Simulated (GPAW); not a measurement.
## How little is enough? Convergence of the optics of InP

Which mesh, basis and number of bands does the spectrum of InP need?

Calculated with GPAW 26.7.0; DFT, PBE, plane-wave PAW (GPAW data sets), scalar-relativistic, RPA, optical limit.

The database entry behind the starting cell differs from later determinations by our own check (0.1 to 0.3 % short, probably kX units), so it need not match the best structure at ambient conditions.

## Step 1: The structure

Symmetry: F-43m, No. 216, cubic system. Conventional cell: a = 5.861 Å, b = 5.861 Å, c = 5.861 Å, α = 90.00°, β = 90.00°, γ = 90.00°. In has 4 P at 2.54 Å nearest. P has 4 In at 2.54 Å nearest. Farther neighbours are not listed.

Structure file:

```
In P
1.0
     0.00000    2.93050    2.93050
     2.93050    0.00000    2.93050
     2.93050    2.93050    0.00000
In P
1 1
Direct
  0.00000 0.00000 0.00000
  0.75000 0.75000 0.75000
```

## Step 2: Ground state

The self-consistent density comes first; it also tells whether there is a gap, which decides the occupations and the need for a Drude term.

Input file gs.py:

```python
from ase import Atoms
from ase.dft.bandgap import bandgap
from gpaw import GPAW, PW, FermiDirac

atoms = Atoms(['In', 'P'],
              cell=[[0.000000000000, 2.930500000000, 2.930500000000],
                    [2.930500000000, 0.000000000000, 2.930500000000],
                    [2.930500000000, 2.930500000000, 0.000000000000]],
              scaled_positions=[[0.000000000000, 0.000000000000, 0.000000000000],
                                [0.750000000000, 0.750000000000, 0.750000000000]],
              pbc=[True, True, True])
atoms.calc = GPAW(mode=PW(500), xc='PBE', kpts={'size': (7, 7, 7), 'gamma': True},
                  occupations=FermiDirac(0.05), maxiter=150, txt='gs.txt')
print('energy (eV)', atoms.get_potential_energy())
print('Fermi level (eV)', atoms.calc.get_fermi_level())
print('valence electrons', atoms.calc.get_number_of_electrons())
print('gap (eV)', bandgap(atoms.calc, output=None)[0])
print('direct gap (eV)', bandgap(atoms.calc, direct=True, output=None)[0])
atoms.calc.write('gs.gpw')
```

Launch:

```console
$ OMP_NUM_THREADS=1 python gs.py
```

Numbers of over 12 decimals in the logs are rounded to 6 here.

Log:

```text
__  _  _
 | _ |_)|_||  |
 |__||  | ||/\| - 26.7.0

Versions:
  Python: 3.12.14
  ASE:    3.29.0
  Numpy:  2.5.5
  Scipy:  1.18.1
  Libxc:  7.0.0

Input parameters:
  mode=PW(ecut=500.0),
  kpts=MonkhorstPack(size=(7, 7, 7), gamma=True),
  maxiter=150,
  occupations=Occupations(name='fermi-dirac', width=0.05, fixmagmom=False),
  xc=XC(name='PBE')

Diagonalizing LCAO Hamiltonian
Converting LCAO to pw mode

[...]
|          1 |        -9.181 |     2.000 |
|          2 |        -9.181 |     2.000 |
[...]
|         11 |         8.983 |     0.000 |
|         12 |         8.983 |     0.000 |

Gap: 0.709 eV
Transition (v -> c):
  (s=0, k=0, n=8, [0.00, 0.00, 0.00]) -> (s=0, k=0, n=9, [0.00, 0.00, 0.00])
No difference between direct/indirect transitions

--- standard output ---
energy (eV) -8.593269
Fermi level (eV) 5.303235
valence electrons 18.0
gap (eV) 0.709453
direct gap (eV) 0.709453
[key lines of the parts left out:]
Converged in 9 steps
Free energy:      -8.593273
dipole moment: (-16.909770, -16.909770, -16.909770)  # |e|*Ang
```

Run time: 8.8 s. Hardware: 1 thread of Arm Neoverse V1, shared host; peak memory 0.14 GiB.

There is a gap, 0.71 eV on this mesh (points off the mesh can give less), so no carriers' term is needed.

## Step 3: Bands for the response

The response needs many more empty bands than the density does.

Input file nscf.py:

```python
from ase.dft.bandgap import bandgap
from gpaw import GPAW, FermiDirac

calc = GPAW('gs.gpw').fixed_density(kpts={'size': (10, 10, 10), 'gamma': True}, nbands=56, convergence={'bands': 50},
                                    occupations=FermiDirac(0.001), txt='nscf.txt')
print('gap (eV)', bandgap(calc, output=None)[0])
print('direct gap (eV)', bandgap(calc, direct=True, output=None)[0])
print('top band over the Fermi level (eV)', min(calc.get_eigenvalues(kpt=k)[49] for k in range(len(calc.get_ibz_k_points()))) - calc.get_fermi_level())
calc.write('full.gpw', mode='all')
```

Launch:

```console
$ OMP_NUM_THREADS=1 python nscf.py
```

Log:

```text
Diagonalizing LCAO Hamiltonian
Converting LCAO to pw mode
convergence criteria:
- Maximum integral of absolute [eigenst]ate change: 4e-08 eV^2 / valence electron
maximum number of iterations: 150

SCF iterations
|iter     |      energy | eigst |  dens |
|iter:   1||             | +3.90 |       |
|iter:   2||             | +2.62 |       |
|iter:   3||             | +1.55 |       |
[...]
|iter:  12||             | -6.73 |       |
|iter:  13||             | -7.30 |       |
|iter:  14||             | -7.64c|       |
SCF steps: 14
  __  _  _
 | _ |_)|_||  |
 |__||  | ||/\| - 26.7.0

Versions:
  Python: 3.12.14
  ASE:    3.29.0
  Numpy:  2.5.5
  Scipy:  1.18.1
  Libxc:  7.0.0

Input parameters:
  mode=PW(ecut=500.0),
  convergence={'bands': 50},
  gpts=array([24, 24, 24]),
  kpts=MonkhorstPack(size=(10, 10, 10), gamma=True),
  maxiter=150,
  nbands=56,
  occupations=Occupations(name='fermi-dirac', width=0.001, fixmagmom=False),
  parallel={},
  xc=XC(name='PBE')

--- standard output ---
gap (eV) 0.709453
direct gap (eV) 0.709453
top band over the Fermi level (eV) 39.709668
```

The job ended after 1.7 min (1 thread; peak memory 0.21 GiB).

## Step 4: Dielectric function, RPA

Local fields let the induced charge screen the field inside the cell, which as a rule lowers ε, most along directions where the density is uneven.

Input file df.py:

```python
from gpaw.response.df import DielectricFunction

df = DielectricFunction('full.gpw', frequencies={'type': 'nonlinear', 'domega0': 0.03, 'omega2': 8},
                        ecut=60,
                        eta=0.15,
                        nbands=50,
                        txt='df.txt')
for direction in ['x']:
    df.get_dielectric_function(xc='RPA', direction=direction, filename=f'df_{direction}.csv')
```

Launch:

```console
$ OMP_NUM_THREADS=1 python df.py
```

Log:

```text
Using integrator: PointIntegrator
NonLinearFrequencyDescriptor(from 0.000 to 60.499 eV, 489 points)
Nonperiodic BCs:  [False False False]
Using integrator: PointIntegrator
NonLinearFrequencyDescriptor(from 0.000 to 60.499 eV, 489 points)
Nonperiodic BCs:  [False False False]

Calculating chi0 body with:
    Ground state adapter containing:
    Number of spins: 1
    Number of kpoints: 1000
    Number of irreducible kpoints: 47
    Number of completely occupied states: 9
    Number of partially occupied states: 9

    Linear response parametrization:
    q_c: [0.0, 0.0, 0.0]
[...]
Calculating chi0 optical extensions with:
    Ground state adapter containing:
    Number of spins: 1
    Number of kpoints: 1000
    Number of irreducible kpoints: 47
    Number of completely occupied states: 9
    Number of partially occupied states: 9

    Linear response parametrization:
    Number of frequency points: 489
    Planewave cutoff: 60.0
    Number of bands: 50
    Number of planewaves: 59
    Broadening (eta): 0.15
Integrating chi0 head and wings.

Symmetries of q_c:
    Direct symmetries (Uq -> q): 24
    Indirect symmetries (TUq -> q): 24
In total 48 allowed symmetries.

47 groups of equivalent kpoints. 95.3% reduction.

Integral kind: spectral function wings
```

Run time: 15 s. Hardware: 1 thread; peak memory 0.3 GiB.

The Im ε, E ∥ x has structure finer than the step of the table below, so its rows give means over 0.5 eV, whole bins alone (the curve runs from 0 to 15.0 eV). Peaks (eV: height): 0.72: 4.69, 4.24: 20.2, 5.08: 14.2.

Sum at mesh points, not converged in k; values under the direct gap are tails of Lorentzian lines. Table of Im ε, E ∥ x by photon energy; means over each step:

```tsv
photon energy (eV)	Im ε, E ∥ x
0.5	2.15
1.0	1.89
1.5	2.96
2.0	4.33
2.5	7.98
3.0	8.36
3.5	8.37
4.0	13.7
4.5	12.4
5.0	12.1
5.5	8.13
6.0	6.30
6.5	5.39
7.0	4.08
7.5	3.26
8.0	2.57
8.5	2.11
9.0	1.84
9.5	1.59
10.0	1.27
10.5	1.10
11.0	0.890
11.5	0.744
12.0	0.587
12.5	0.569
13.0	0.522
13.5	0.480
14.0	0.411
14.5	0.334
```

## Step 5: K-mesh of the sum at mesh points

A plain sum over mesh points converges slowly, because sharp features of the joint density of states are sampled at few places.

Edit df.py of step 4 so:

```diff
@@ -5,3 +5,3 @@
                         eta=0.15,
-                        nbands=50,
+                        nbands=35,
                         txt='df.txt')
```

Each run of this series follows a band step on its own mesh, and only the first axis is run.

```tsv
k-mesh of the sum at mesh points	electronic dielectric constant ε∞, mean over x, y and z (by symmetry where fewer were run)	against the last (%)	curve against the last (%)	time	memory (GiB)
4×4×4	42.22	+257.07	110.0	20 s	0.29
5×5×5	26.74	+126.10	69.7	23 s	0.29
7×7×7	15.85	+34.05	31.0	41 s	0.29
10×10×10	11.82	+0.00	0.0	2 min	0.3
```

The curve's departure is the area between Im ε of a run and of the last, over the area under the last, as far as both reach. Times are for 1 thread of Arm Neoverse V1, shared host, the bands' step included.

The Im ε has structure finer than the step of the table below, so its rows give means over 0.5 eV, whole bins alone (the curve runs from 0 to 15.0 eV). Peaks (eV: height): 4×4×4 0.72: 68.2, 2.43: 50.2, 4.33: 37.4; 7×7×7 0.72: 13.2, 1.99: 9.95, 2.43: 14.9, 3.85: 16.6, 4.29: 18.2, 5.92: 11.4; 10×10×10 0.72: 4.69, 4.24: 20.2, 5.08: 14.2.

The runs together. Im ε against photon energy; means over each step:

```tsv
photon energy (eV)	4×4×4	7×7×7	10×10×10
0.5	29.4	5.91	2.15
1.0	23.2	4.52	1.89
1.5	4.11	2.00	2.96
2.0	9.85	7.58	4.33
2.5	34.6	11.0	7.98
3.0	5.87	6.14	8.36
3.5	4.77	9.89	8.37
4.0	21.9	14.9	13.7
4.5	26.4	13.1	12.4
5.0	6.45	8.11	12.1
5.5	8.26	7.06	8.13
6.0	5.12	9.87	6.30
6.5	2.09	5.24	5.39
7.0	2.65	4.24	4.08
7.5	2.80	2.87	3.26
8.0	2.19	2.20	2.57
8.5	2.58	1.90	2.11
9.0	2.58	2.15	1.84
9.5	3.67	1.80	1.59
10.0	1.44	1.12	1.27
10.5	0.760	1.00	1.10
11.0	0.411	1.06	0.890
11.5	0.746	0.694	0.744
12.0	0.659	0.589	0.587
12.5	0.688	0.521	0.569
13.0	0.643	0.667	0.522
13.5	0.403	0.456	0.480
14.0	0.232	0.324	0.411
14.5	0.253	0.337	0.334
```

The last two runs still differ by 34.1 %, so the k-mesh of the sum at mesh points isn't converged to 1 % within this series. The curve still moves by 31 % between the last two runs.

## Step 6: Number of bands

Each empty band adds transitions at higher energy and a little to the static response.

Edit df.py of step 5 so:

```diff
@@ -5,3 +5,3 @@
                         eta=0.15,
-                        nbands=35,
+                        nbands=12,
                         txt='df.txt')
```

The other runs of the series differ from it in this setting alone.

```tsv
number of bands	electronic dielectric constant ε∞, mean over x, y and z (by symmetry where fewer were run)	against the last (%)	time	memory (GiB)
12 bands	11.45	-3.20	1.8 min	0.27
15 bands	11.67	-1.34	1.8 min	0.27
21 bands	11.73	-0.84	1.8 min	0.28
34 bands	11.79	-0.27	1.9 min	0.3
50 bands	11.82	+0.00	2 min	0.3
```

Times are for 1 thread of Arm Neoverse V1, shared host, the bands' step included.

The runs together. Table of Im ε by photon energy; read off at these points:

```tsv
photon energy (eV)	12 bands	21 bands	50 bands
0.00	0	0	0
0.09	0.122	0.123	0.123
0.18	0.264	0.265	0.266
0.27	0.454	0.456	0.457
0.37	0.749	0.752	0.754
0.46	1.28	1.28	1.28
0.56	2.32	2.33	2.34
0.65	4.06	4.07	4.08
0.72	4.67	4.68	4.69
0.75	4.45	4.46	4.46
0.85	2.80	2.81	2.81
0.98	1.49	1.49	1.50
1.08	1.16	1.17	1.17
1.18	1.11	1.11	1.12
1.28	1.27	1.28	1.28
1.38	1.73	1.74	1.76
1.49	2.81	2.83	2.84
1.59	4.42	4.44	4.47
1.63	4.62	4.64	4.67
1.70	4.06	4.07	4.09
1.80	2.87	2.89	2.90
1.91	2.69	2.70	2.72
2.02	3.49	3.52	3.56
2.13	5.73	5.77	5.84
2.24	8.11	8.15	8.23
2.36	8.50	8.54	8.61
2.43	8.96	8.99	9.06
2.47	8.82	8.85	8.91
2.59	7.08	7.10	7.15
2.70	6.95	6.98	7.05
2.82	7.05	7.07	7.15
2.98	8.40	8.43	8.53
3.10	8.96	8.99	9.07
3.22	9.16	9.19	9.28
3.30	9.58	9.61	9.70
3.34	9.46	9.48	9.56
3.47	7.91	7.93	8.00
3.59	7.70	7.73	7.81
3.72	7.56	7.63	7.72
3.85	9.08	9.28	9.43
3.98	12.2	12.6	12.8
4.11	15.9	16.4	16.8
```

From 21 bands on, the result stays within 1 % of the last run, at 94 % of its time.

## Step 7: Local-field cutoff

This series holds local fields. The dielectric matrix grows with this cutoff, and its cost grows faster.

Input file df.py:

```python
from gpaw.response.df import DielectricFunction

df = DielectricFunction('full.gpw', frequencies={'type': 'nonlinear', 'domega0': 0.03, 'omega2': 8},
                        ecut=10,
                        eta=0.15,
                        nbands=50,
                        txt='df.txt')
for direction in ['x']:
    df.get_dielectric_function(xc='RPA', direction=direction, filename=f'df_{direction}.csv')
```

The other runs of the series differ from it in this setting alone.

```tsv
local-field cutoff	electronic dielectric constant ε∞, mean over x, y and z (by symmetry where fewer were run)	against the last (%)	curve against the last (%)	time	memory (GiB)
10 eV	12.94	+9.85	14.6	1.9 min	0.23
20 eV	12.2	+3.52	5.6	1.9 min	0.23
40 eV	12.04	+2.24	3.3	1.9 min	0.24
60 eV	11.82	+0.38	0.6	2 min	0.3
100 eV	11.79	+0.10	0.1	2 min	0.51
150 eV	11.78	+0.00	0.0	2.1 min	0.95
```

Times are for 1 thread of Arm Neoverse V1, shared host, the bands' step included.

The Im ε has structure finer than the step of the table below, so its rows give means over 0.5 eV, whole bins alone (the curve runs from 0 to 15.0 eV). Peaks (eV: height): 10 eV 0.72: 4.69, 4.20: 24.7, 4.98: 17.1; 60 eV 0.72: 4.69, 4.24: 20.2, 5.08: 14.2; 150 eV 0.72: 4.67, 4.24: 20.1, 5.08: 14.2.

The runs together. Table of Im ε by photon energy; means over each step:

```tsv
photon energy (eV)	10 eV	60 eV	150 eV
0.5	2.16	2.15	2.14
1.0	1.92	1.89	1.88
1.5	3.10	2.96	2.94
2.0	4.71	4.33	4.29
2.5	8.60	7.98	7.91
3.0	9.34	8.36	8.27
3.5	9.57	8.37	8.30
4.0	17.8	13.7	13.6
4.5	14.5	12.4	12.4
5.0	14.7	12.1	12.1
5.5	9.60	8.13	8.17
6.0	7.06	6.30	6.32
6.5	5.79	5.39	5.41
7.0	4.05	4.08	4.11
7.5	3.30	3.26	3.28
8.0	2.48	2.57	2.59
8.5	2.02	2.11	2.12
9.0	1.79	1.84	1.84
9.5	1.39	1.59	1.59
10.0	1.19	1.27	1.27
10.5	0.900	1.10	1.10
11.0	0.749	0.890	0.891
11.5	0.632	0.744	0.745
12.0	0.533	0.587	0.588
12.5	0.525	0.569	0.570
13.0	0.415	0.522	0.523
13.5	0.328	0.480	0.481
14.0	0.283	0.411	0.412
14.5	0.238	0.334	0.334
```

From 60 eV on, the result stays within 1 % of the last run, at 94 % of its time. The whole curve is within 5 % from 40 eV on. The first run holds no local fields at all, since the cutoff lies under the shortest reciprocal vector.

## Step 8: Summary of results

```yaml
k_mesh_of_the_sum_at_mesh_points: not converged (11.82, 2 min)
number_of_bands: 21 bands (11.73, 1.8 min)
local_field_cutoff: 60 eV (11.82, 2 min)
```

**Reading.** Settings that hold the static response within 1 %: local-field cutoff: 60 eV; number of bands: 21 bands. Not converged here: k-mesh of the sum at mesh points. The static response is most sensitive to the k-mesh of the sum at mesh points, where the cheapest run is off by 257.1 %. For the whole curve within 5 %: local-field cutoff: 40 eV. Converging each setting alone doesn't prove that they hold together. Convergence concerns the numerics only. Excitons and phonon-assisted transitions are missing; PBE gaps are as a rule too small, which pulls the onset down and ε∞ up. Spin-orbit coupling is left out although heavy atoms are present. In the base run the sum runs over mesh points 0.19 Å⁻¹ apart with no interpolation, so peaks are partly noise of the mesh; over so small a direct gap single mesh points weigh heavily, so ε∞, n and their changes from run to run can be far off.

[Machine, clock and banner lines and Python warnings are left out of the logs.]

[Logs are printed without paths, hosts, clocks, repeated set-up lines and the standing remarks that a program may print on its own settings, such as how far it seeks lower states.]

[Hosts, paths, dates, database ids (printed as entryN), source tags and the programs' standing remarks are cut or masked in the printed files.]
